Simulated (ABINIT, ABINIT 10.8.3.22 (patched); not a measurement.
# MgO (Fm-3m): one start, several treatments of the self-energy

Aim: compare treatments of exchange, screening and correlation for the gap of MgO (Fm-3m).

Calculated with ABINIT 10.8.3.22 (patched build); PBE and many-body steps on it, plane waves.

**The experiments to reproduce.**

- Gap 7.83 eV: direct gap at Gamma, low temperature; bulk crystal (literature value) (quoted in “The Band-Gap Studies of Short-Period CdO/MgO Superlattices”, 2021, pmc:8035356).

### 1. The starting structure

Symmetry: Fm-3m, No. 225, cubic system. Conventional cell: a = 4.194 Å, b = 4.194 Å, c = 4.194 Å, α = 90.00°, β = 90.00°, γ = 90.00°. Nearest to Mg lie 6 O at 2.10 Å. Nearest to O lie 6 Mg at 2.10 Å. Farther neighbours and most contacts between anions are not listed.

The cell and positions are those that the Materials Project relaxed with its own functionals (PBE, PBE+U or r2SCAN), kept fixed.

### 2. Empty states on the mesh, 4×4×4 mesh, 37 bands

This step: ABINIT 10.8.3.22 (patched build); DFT, PBE, plane waves, norm-conserving pseudopotentials.

The sums over transitions need many empty states on a uniform mesh; this step solves for them.

Contents of run.abi:

```
acell 3*1.0 Angstrom
rprim 
  -0.000000000000 2.097001392700 2.097001392700
  2.097001392700 0.000000000000 2.097001392700
  2.097001392700 2.097001392700 0.000000000000
ntypat 2
znucl 12 8
natom 2
typat 1 2
xred 
  0.000000000000 0.000000000000 0.000000000000
  0.500000000000 0.500000000000 0.500000000000
pp_dirpath "pseudos"
pseudos "Mg.upf, O.upf"
ecut 38
ngkpt 4 4 4
nshiftk 1
shiftk 0 0 0
kptopt 1
chksymbreak 0
iscf -2
irdden 1
istwfk *1
nband 37
nbdbuf 4
tolwfr 1e-09
nstep 60
prtvol 0
indata_prefix "in"
outdata_prefix "out"
tmpdata_prefix "tmp"
```

Started as:

```console
$ abinit run.abi > log
```

Numbers of over 12 decimals in the logs are rounded to 6 here.

What it wrote:

```text
.Version 10.8.3.22 of ABINIT. v10.8.2 released Aug 2026.

 Symmetries : space group Fm -3 m (#225); Bravais cF (face-center cubic)
[... echo of the input left out ...]
== DATASET  1 ==================================================================
-   mpi_nproc: 1, omp_nthreads: -1 (-1 if OMP is not activated)

--- !DatasetInfo
iteration_state: {dtset: 1, }
dimensions: {natom: 2, nkpt: 8, mband: 37, nsppol: 1, nspinor: 1, nspden: 1, mpw: 1411, }
cutoff_energies: {ecut:  38.0, pawecutdg:  -1.0, }
[...]
1.08114    1.08114    1.59906    1.59906    1.59906    1.62719    2.05588    2.05588
   2.05588    2.25286    2.25286    2.28687    2.28687    2.28687    2.43490    2.62740
   2.62740    2.86865    2.86878    2.86890    2.91451
 prteigrs : prtvol=0 or 1, do not print more k-points.

== END DATASET(S) ==============================================================
================================================================================

 -outvars: echo values of variables after computation  --------
            nband          37
             nkpt           8
          spgroup         225
 [... the other variables as echoed above ...]

 Calculation completed.
```

It took 5.1 s on 1 MPI rank of Intel Xeon Platinum 8375C at 2.90GHz (Ice Lake), shared host; peak memory 0.06 GiB.

Numbers from this step:

| Quantity | Value |
| --- | --- |
| gap | 4.895 eV |
| k of the valence top | 0, 0, 0 |
| k of the conduction bottom | 0, 0, 0 |
| least direct gap | 4.895 eV |
| k points computed | 8 |
| lowest point of the top converged band, above the valence top | 60.2574 eV |

On this mesh the gap is 4.895 eV.

The density comes from a self-consistent run that is not shown.

### 3. Screening, 4×4×4 mesh, 33 bands, screening to 152.4 eV

The RPA dielectric matrix is built and inverted for each q.

This step: RPA screening on PBE, plane waves, norm-conserving pseudopotentials.

Changes to run.abi since step 2:

```diff
@@ -20,10 +20,11 @@
 chksymbreak 0
-iscf -2
-irdden 1
 istwfk *1
-nband 37
-nbdbuf 4
-tolwfr 1e-09
-nstep 60
-prtvol 0
+occopt 1
+irdwfk 1
+optdriver 3
+nband 33
+ecuteps 5.6
+inclvkb 2
+awtr 1
+symchi 1
 indata_prefix "in"
```

Started as:

```console
$ abinit run.abi > log
```

What it wrote:

```text
.Version 10.8.3.22 of ABINIT. v10.8.2 released Aug 2026.

 Symmetries : space group Fm -3 m (#225); Bravais cF (face-center cubic)
[... echo of the input left out ...]
== DATASET  1 ==================================================================
-   mpi_nproc: 1, omp_nthreads: -1 (-1 if OMP is not activated)

--- !DatasetInfo
iteration_state: {dtset: 1, }
dimensions: {natom: 2, nkpt: 8, mband: 33, nsppol: 1, nspinor: 1, nspden: 1, mpw: 1411, }
cutoff_energies: {ecut:  38.0, pawecutdg:  -1.0, }
electrons: {nelect:   1.60000000E+01, charge:   0.00000000E+00, occopt:   1.00000000E+00, tsmear:   1.00000000E-02, }

 SCREENING: Calculation of the susceptibility and dielectric matrices

 Based on a program developped by R.W. Godby, V. Olevano, G. Onida, and L. Reining.
 Incorporated in ABINIT by V. Olevano, G.-M. Rignanese, and M. Torrent.
.Using double precision arithmetic ; gwpc =  8

[... cell and pseudopotentials left out ...]
--------------------------------------------------------------------------------

 ==== K-mesh for the wavefunctions ====
 Number of points in the irreducible wedge :     8
[... list of points left out ...]
 Together with 48 symmetry operations and time-reversal symmetry
 yields    64 points in the full Brillouin Zone.

 ==== Q-mesh for the screening function ====
 Number of points in the irreducible wedge :     8
[... list of points left out ...]
 Together with 48 symmetry operations and time-reversal symmetry
 yields    64 points in the full Brillouin Zone.

 setmesh: FFT mesh size selected  =    24x   24x   24
          total number of points  =        13824

 vcoul_init : cutoff-mode = AUXILIARY_FUNCTION
 q-points for optical limit:   1
     1)      0.000010    0.000020    0.000030

- screening: taking advantage of time-reversal symmetry
- Maximum band index for partially occupied states nbvw = 8
- Remaining bands to be divided among processors   nbcw = 25
- Number of bands treated by each node ~25

 Number of electrons calculated from density =   16.0000; Expected =   16.0000
 average of density, n =  0.128557
 r_s =    1.2291
 omega_plasma =   34.5863 [eV]

 calculating chi0 at frequencies [eV] :
  1    0.000000E+00    0.000000E+00
  2    0.000000E+00    3.458631E+01

--------------------------------------------------------------------------------
  q-point number  1        q = ( 0.000000, 0.000000, 0.000000) [r.l.u.]
--------------------------------------------------------------------------------
[... chi0 elements left out ...]
 For q-point:  0.000010 0.000020 0.000030
  dielectric constant =   3.1896
  dielectric constant without local fields =   3.3956

  Average fulfillment of the sum rule on Im[epsilon] for q-point    1 :     36.86  [%]
[... wings left out ...]
  q-point number  2        q = ( 0.250000, 0.000000, 0.000000) [r.l.u.]
--------------------------------------------------------------------------------
[... chi0 elements left out ...]
  Average fulfillment of the sum rule on Im[epsilon] for q-point    2 :     54.84  [%]

 [... 6 further q-points ...]
```

Wall time 6.4 s (1 MPI rank); peak memory 0.12 GiB.

Numbers from this step:

```yaml
eps_infinity_with_local_fields_on_this_mesh_along_the_program_s_q_direction: 3.190
the_same_without_local_fields: 3.396
plasma_frequency: 34.59 eV
plane_waves_in_the_screening_matrix: 65
```

Local fields lower ε∞ by 6 %. On a Γ-centred mesh this coarse the value itself is usually too large, while a short band sum pulls it down.

### 4. G0W0, Godby-Needs plasmon pole

The self-energy is evaluated for the states that the input lists, and the levels follow from it, in one-shot runs by the linearised quasiparticle equation.

This step: G0W0 on PBE, plane waves, norm-conserving pseudopotentials.

Changes to run.abi since step 3:

```diff
@@ -23,8 +23,15 @@
 irdwfk 1
-optdriver 3
+optdriver 4
 nband 33
+gwcalctyp 0
+ecutsigx 38
+symsigma 1
+nkptgw 1
+kptgw 
+  0.0000000000 0.0000000000 0.0000000000
+bdgw 
+  6 12
 ecuteps 5.6
-inclvkb 2
-awtr 1
-symchi 1
+irdscr 1
+ppmodel 1
 indata_prefix "in"
```

Started as:

```console
$ abinit run.abi > log
```

What it wrote:

```text
.Version 10.8.3.22 of ABINIT. v10.8.2 released Aug 2026.

 Symmetries : space group Fm -3 m (#225); Bravais cF (face-center cubic)
[... echo of the input left out ...]
== DATASET  1 ==================================================================
-   mpi_nproc: 1, omp_nthreads: -1 (-1 if OMP is not activated)

--- !DatasetInfo
iteration_state: {dtset: 1, }
dimensions: {natom: 2, nkpt: 8, mband: 33, nsppol: 1, nspinor: 1, nspden: 1, mpw: 1411, }
cutoff_energies: {ecut:  38.0, pawecutdg:  -1.0, }
electrons: {nelect:   1.60000000E+01, charge:   0.00000000E+00, occopt:   1.00000000E+00, tsmear:   1.00000000E-02, }

 SIGMA: Calculation of the GW corrections

 Based on a program developped by R.W. Godby, V. Olevano, G. Onida, and L. Reining.
 Incorporated in ABINIT by V. Olevano, G.-M. Rignanese, and M. Torrent.
.Using double precision arithmetic ; gwpc =  8

[... cell and pseudopotentials left out ...]
--------------------------------------------------------------------------------

 ==== K-mesh for the wavefunctions ====
 Number of points in the irreducible wedge :     8
[... list of points left out ...]
 Together with 48 symmetry operations and time-reversal symmetry
 yields    64 points in the full Brillouin Zone.

 ==== Q-mesh for screening function ====
 Number of points in the irreducible wedge :     8
[... list of points left out ...]
 Together with 48 symmetry operations and time-reversal symmetry
 yields    64 points in the full Brillouin Zone.

 vcoul_init : cutoff-mode = AUXILIARY_FUNCTION
 q-points for optical limit:   1
     1)      0.000010    0.000020    0.000030
 setmesh: FFT mesh size selected  =    32x   32x   32
          total number of points  =        32768

 Number of electrons calculated from density =   16.0000; Expected =   16.0000
 average of density, n =  0.128557
 r_s =    1.2291
 omega_plasma =   34.5863 [eV]

 === KS Band Gaps ===
  >>>> For spin  1
   Minimum direct gap =   4.8948 [eV], located at k-point      :   0.0000  0.0000  0.0000
   Fundamental gap    =   4.8948 [eV], Top of valence bands at :   0.0000  0.0000  0.0000
                                       Bottom of conduction at :   0.0000  0.0000  0.0000
 SIGMA fundamental parameters:
 PLASMON POLE MODEL  1
 number of plane-waves for SigmaX                 1411
 number of plane-waves for SigmaC and W             65
 number of plane-waves for wavefunctions          1411
 number of bands                                    33
 number of independent spin polarizations            1
 number of spinorial components                      1
 number of k-points in IBZ                           8
 number of q-points in IBZ                           8
 number of symmetry operations                      48
 number of k-points in BZ                           64
 number of q-points in BZ                           64
 number of frequencies for dSigma/dE                 9
 frequency step for dSigma/dE [eV]                0.25
 number of omega for Sigma on real axis              0
 max omega for Sigma on real axis  [eV]           0.00
 zcut for avoiding poles [eV]                     0.10

 EPSILON^-1 parameters (SCR file):
 dimension of the eps^-1 matrix on file             65
 dimension of the eps^-1 matrix used                65
 number of plane-waves for wavefunctions          1411
 number of bands                                    33
 number of q-points in IBZ                           8
 number of frequencies                               2
 number of real frequencies                          1
 number of imag frequencies                          1

 matrix elements of self-energy operator (all in [eV])

 Perturbative Calculation

--- !SelfEnergy_ee
iteration_state: {dtset: 1, }
kpoint     : [   0.000,    0.000,    0.000, ]
spin       : 1
KS_gap     :    4.895
QP_gap     :    7.007
Delta_QP_KS:    2.112
data: !SigmaeeData |
     Band     E0 <VxcDFT>   SigX SigC(E0)      Z dSigC/dE  Sig(E)    E-E0       E
        6   4.841 -20.158 -25.612   4.366   0.810  -0.234 -21.040  -0.882   3.958
        7   4.841 -20.158 -25.612   4.366   0.810  -0.234 -21.040  -0.882   3.958
        8   4.841 -20.158 -25.612   4.366   0.810  -0.234 -21.040  -0.882   3.958
        9   9.736 -13.556  -8.781  -3.340   0.857  -0.167 -12.326   1.230  10.966
       10  20.877  -9.636  -3.703  -4.227   0.869  -0.151  -8.153   1.484  22.361
       11  20.877  -9.636  -3.703  -4.227   0.869  -0.151  -8.153   1.484  22.361
       12  20.877  -9.636  -3.703  -4.227   0.869  -0.151  -8.153   1.484  22.361

== END DATASET(S) ==============================================================
================================================================================

 -outvars: echo values of variables after computation  --------
           etotal      0.0000000000E+00
            nband          33
             nkpt           8
          spgroup         225
 [... the other variables as echoed above ...]

 Calculation completed.
```

The job ended after 2.1 s (1 MPI rank; peak memory 0.13 GiB).

Numbers from this step:

```yaml
g0w0_gap_on_the_points_computed: 7.008 eV
starting_gap_on_the_mesh: 4.895 eV
k_of_the_valence_top: 0, 0, 0
k_of_the_conduction_bottom: 0, 0, 0
z_at_the_valence_top: 0.81
z_at_the_conduction_bottom: 0.857
least_direct_g0w0_gap_on_the_computed_points: 7.008 eV
```

The gap on the mesh goes from 4.89 eV to 7.01 eV, a correction of +2.11 eV.

### 5. G0W0, Hybertsen-Louie plasmon pole

Changes to run.abi since step 4:

```diff
@@ -35,3 +35,3 @@
 irdscr 1
-ppmodel 1
+ppmodel 2
 indata_prefix "in"
```

Started as:

```console
$ abinit run.abi > log
```

What it wrote:

```text
.Version 10.8.3.22 of ABINIT. v10.8.2 released Aug 2026.

 Symmetries : space group Fm -3 m (#225); Bravais cF (face-center cubic)
[... echo of the input left out ...]
== DATASET  1 ==================================================================
-   mpi_nproc: 1, omp_nthreads: -1 (-1 if OMP is not activated)

--- !DatasetInfo
iteration_state: {dtset: 1, }
dimensions: {natom: 2, nkpt: 8, mband: 33, nsppol: 1, nspinor: 1, nspden: 1, mpw: 1411, }
cutoff_energies: {ecut:  38.0, pawecutdg:  -1.0, }
electrons: {nelect:   1.60000000E+01, charge:   0.00000000E+00, occopt:   1.00000000E+00, tsmear:   1.00000000E-02, }

 SIGMA: Calculation of the GW corrections

 Based on a program developped by R.W. Godby, V. Olevano, G. Onida, and L. Reining.
 Incorporated in ABINIT by V. Olevano, G.-M. Rignanese, and M. Torrent.
.Using double precision arithmetic ; gwpc =  8

[... cell and pseudopotentials left out ...]
--------------------------------------------------------------------------------

 ==== K-mesh for the wavefunctions ====
 Number of points in the irreducible wedge :     8
[... list of points left out ...]
 Together with 48 symmetry operations and time-reversal symmetry
 yields    64 points in the full Brillouin Zone.

 ==== Q-mesh for screening function ====
 Number of points in the irreducible wedge :     8
[... list of points left out ...]
 Together with 48 symmetry operations and time-reversal symmetry
 yields    64 points in the full Brillouin Zone.

 vcoul_init : cutoff-mode = AUXILIARY_FUNCTION
 q-points for optical limit:   1
     1)      0.000010    0.000020    0.000030
 setmesh: FFT mesh size selected  =    32x   32x   32
          total number of points  =        32768

 Number of electrons calculated from density =   16.0000; Expected =   16.0000
[...]
number of q-points in BZ                           64
 number of frequencies for dSigma/dE                 9
 frequency step for dSigma/dE [eV]                0.25
 number of omega for Sigma on real axis              0
 max omega for Sigma on real axis  [eV]           0.00
 zcut for avoiding poles [eV]                     0.10

 EPSILON^-1 parameters (SCR file):
 dimension of the eps^-1 matrix on file             65
 dimension of the eps^-1 matrix used                65
 number of plane-waves for wavefunctions          1411
 number of bands                                    33
 number of q-points in IBZ                           8
 number of frequencies                               2
 number of real frequencies                          1
 number of imag frequencies                          1

 matrix elements of self-energy operator (all in [eV])

 Perturbative Calculation

--- !SelfEnergy_ee
iteration_state: {dtset: 1, }
kpoint     : [   0.000,    0.000,    0.000, ]
spin       : 1
KS_gap     :    4.895
QP_gap     :    7.298
Delta_QP_KS:    2.403
data: !SigmaeeData |
     Band     E0 <VxcDFT>   SigX SigC(E0)      Z dSigC/dE  Sig(E)    E-E0       E
        6   4.841 -20.158 -25.612   3.766   0.891  -0.122 -21.663  -1.505   3.335
        7   4.841 -20.158 -25.612   3.766   0.891  -0.122 -21.663  -1.505   3.335
        8   4.841 -20.158 -25.612   3.766   0.891  -0.122 -21.663  -1.505   3.335
        9   9.736 -13.556  -8.781  -3.783   0.904  -0.106 -12.659   0.897  10.633
       10  20.877  -9.636  -3.703  -4.512   0.909  -0.100  -8.344   1.293  22.170
       11  20.877  -9.636  -3.703  -4.512   0.909  -0.100  -8.344   1.293  22.170
       12  20.877  -9.636  -3.703  -4.512   0.909  -0.100  -8.344   1.293  22.170

== END DATASET(S) ==============================================================
================================================================================

 -outvars: echo values of variables after computation  --------
           etotal      0.0000000000E+00
            nband          33
             nkpt           8
          spgroup         225
 [... the other variables as echoed above ...]

 Calculation completed.
```

Wall time 2.2 s (1 MPI rank); peak memory 0.13 GiB.

Numbers from this step:

```yaml
g0w0_gap_on_the_points_computed: 7.298 eV
starting_gap_on_the_mesh: 4.895 eV
k_of_the_valence_top: 0, 0, 0
k_of_the_conduction_bottom: 0, 0, 0
z_at_the_valence_top: 0.891
z_at_the_conduction_bottom: 0.904
least_direct_g0w0_gap_on_the_computed_points: 7.298 eV
```

Against G0W0 in ABINIT (4×4×4 mesh, 33 bands, screening to 152.4 eV, Godby-Needs plasmon pole), the gap moves by +0.290 eV.

### 6. G0W0, von der Linden-Horsch plasmon pole

Changes to run.abi since step 5:

```diff
@@ -35,3 +35,3 @@
 irdscr 1
-ppmodel 2
+ppmodel 3
 indata_prefix "in"
```

Started as:

```console
$ abinit run.abi > log
```

What it wrote:

```text
.Version 10.8.3.22 of ABINIT. v10.8.2 released Aug 2026.

 Symmetries : space group Fm -3 m (#225); Bravais cF (face-center cubic)
[... echo of the input left out ...]
== DATASET  1 ==================================================================
-   mpi_nproc: 1, omp_nthreads: -1 (-1 if OMP is not activated)

--- !DatasetInfo
iteration_state: {dtset: 1, }
dimensions: {natom: 2, nkpt: 8, mband: 33, nsppol: 1, nspinor: 1, nspden: 1, mpw: 1411, }
cutoff_energies: {ecut:  38.0, pawecutdg:  -1.0, }
[...]
10  20.877  -9.636  -3.703  -4.444   0.917  -0.091  -8.271   1.365  22.242
       11  20.877  -9.636  -3.703  -4.444   0.917  -0.091  -8.271   1.365  22.242
       12  20.877  -9.636  -3.703  -4.444   0.917  -0.091  -8.271   1.365  22.242

== END DATASET(S) ==============================================================
================================================================================

 -outvars: echo values of variables after computation  --------
           etotal      0.0000000000E+00
            nband          33
             nkpt           8
          spgroup         225
 [... the other variables as echoed above ...]

 Calculation completed.
```

It took 2 s on 1 MPI rank; peak memory 0.13 GiB.

Numbers from this step:

| Property | Result |
| --- | --- |
| G0W0 gap on the points computed | 7.075 eV |
| starting gap on the mesh | 4.895 eV |
| k of the valence top | 0, 0, 0 |
| k of the conduction bottom | 0, 0, 0 |
| least direct G0W0 gap on the computed points | 7.075 eV |

Against G0W0 in ABINIT (4×4×4 mesh, 33 bands, screening to 152.4 eV, Godby-Needs plasmon pole), the gap moves by +0.067 eV.

### 7. G0W0, Engel-Farid plasmon pole

Changes to run.abi since step 6:

```diff
@@ -35,3 +35,3 @@
 irdscr 1
-ppmodel 3
+ppmodel 4
 indata_prefix "in"
```

Started as:

```console
$ abinit run.abi > log
```

What it wrote:

```text
.Version 10.8.3.22 of ABINIT. v10.8.2 released Aug 2026.

 Symmetries : space group Fm -3 m (#225); Bravais cF (face-center cubic)
[... echo of the input left out ...]
== DATASET  1 ==================================================================
-   mpi_nproc: 1, omp_nthreads: -1 (-1 if OMP is not activated)

--- !DatasetInfo
iteration_state: {dtset: 1, }
dimensions: {natom: 2, nkpt: 8, mband: 33, nsppol: 1, nspinor: 1, nspden: 1, mpw: 1411, }
cutoff_energies: {ecut:  38.0, pawecutdg:  -1.0, }
[...]
10  20.877  -9.636  -3.703  -4.308   0.880  -0.136  -8.205   1.432  22.308
       11  20.877  -9.636  -3.703  -4.308   0.880  -0.136  -8.205   1.432  22.308
       12  20.877  -9.636  -3.703  -4.308   0.880  -0.136  -8.205   1.432  22.308

== END DATASET(S) ==============================================================
================================================================================

 -outvars: echo values of variables after computation  --------
           etotal      0.0000000000E+00
            nband          33
             nkpt           8
          spgroup         225
 [... the other variables as echoed above ...]

 Calculation completed.
```

Wall time 1.9 s (1 MPI rank); peak memory 0.13 GiB.

This step gave:

- G0W0 gap on the points computed: 7.012 eV
- starting gap on the mesh: 4.895 eV
- k of the valence top: 0, 0, 0
- k of the conduction bottom: 0, 0, 0
- least direct G0W0 gap on the computed points: 7.012 eV

Against G0W0 in ABINIT (4×4×4 mesh, 33 bands, screening to 152.4 eV, Godby-Needs plasmon pole), the gap moves by +0.004 eV.

(Continued in part 2 of 2.)

[Paths, hosts, dates, memory and timing lines, banners, echoed tables and standing remarks are left out of the program output.]

[Logs are printed without paths, hosts, clocks, repeated set-up lines and the standing remarks that a program may print on its own settings, such as how far it seeks lower states.]

[Runs of the session that timed out or met a known fault of the program may be left out.]

[Hosts, paths, dates, database ids (printed as entryN), source tags and the programs' standing remarks are cut or masked in the printed files.]

[G0W0 gaps are taken among the corrected bands and points alone; a level outside them can change the order at an edge.]

[Where the unnamed code stands beside ABINIT at settings called matched, ABINIT's density can come from a denser mesh and the files from another edition; pairs whose starting gaps differed by over 0.03 eV were left out, so agreement reads better than it is.]
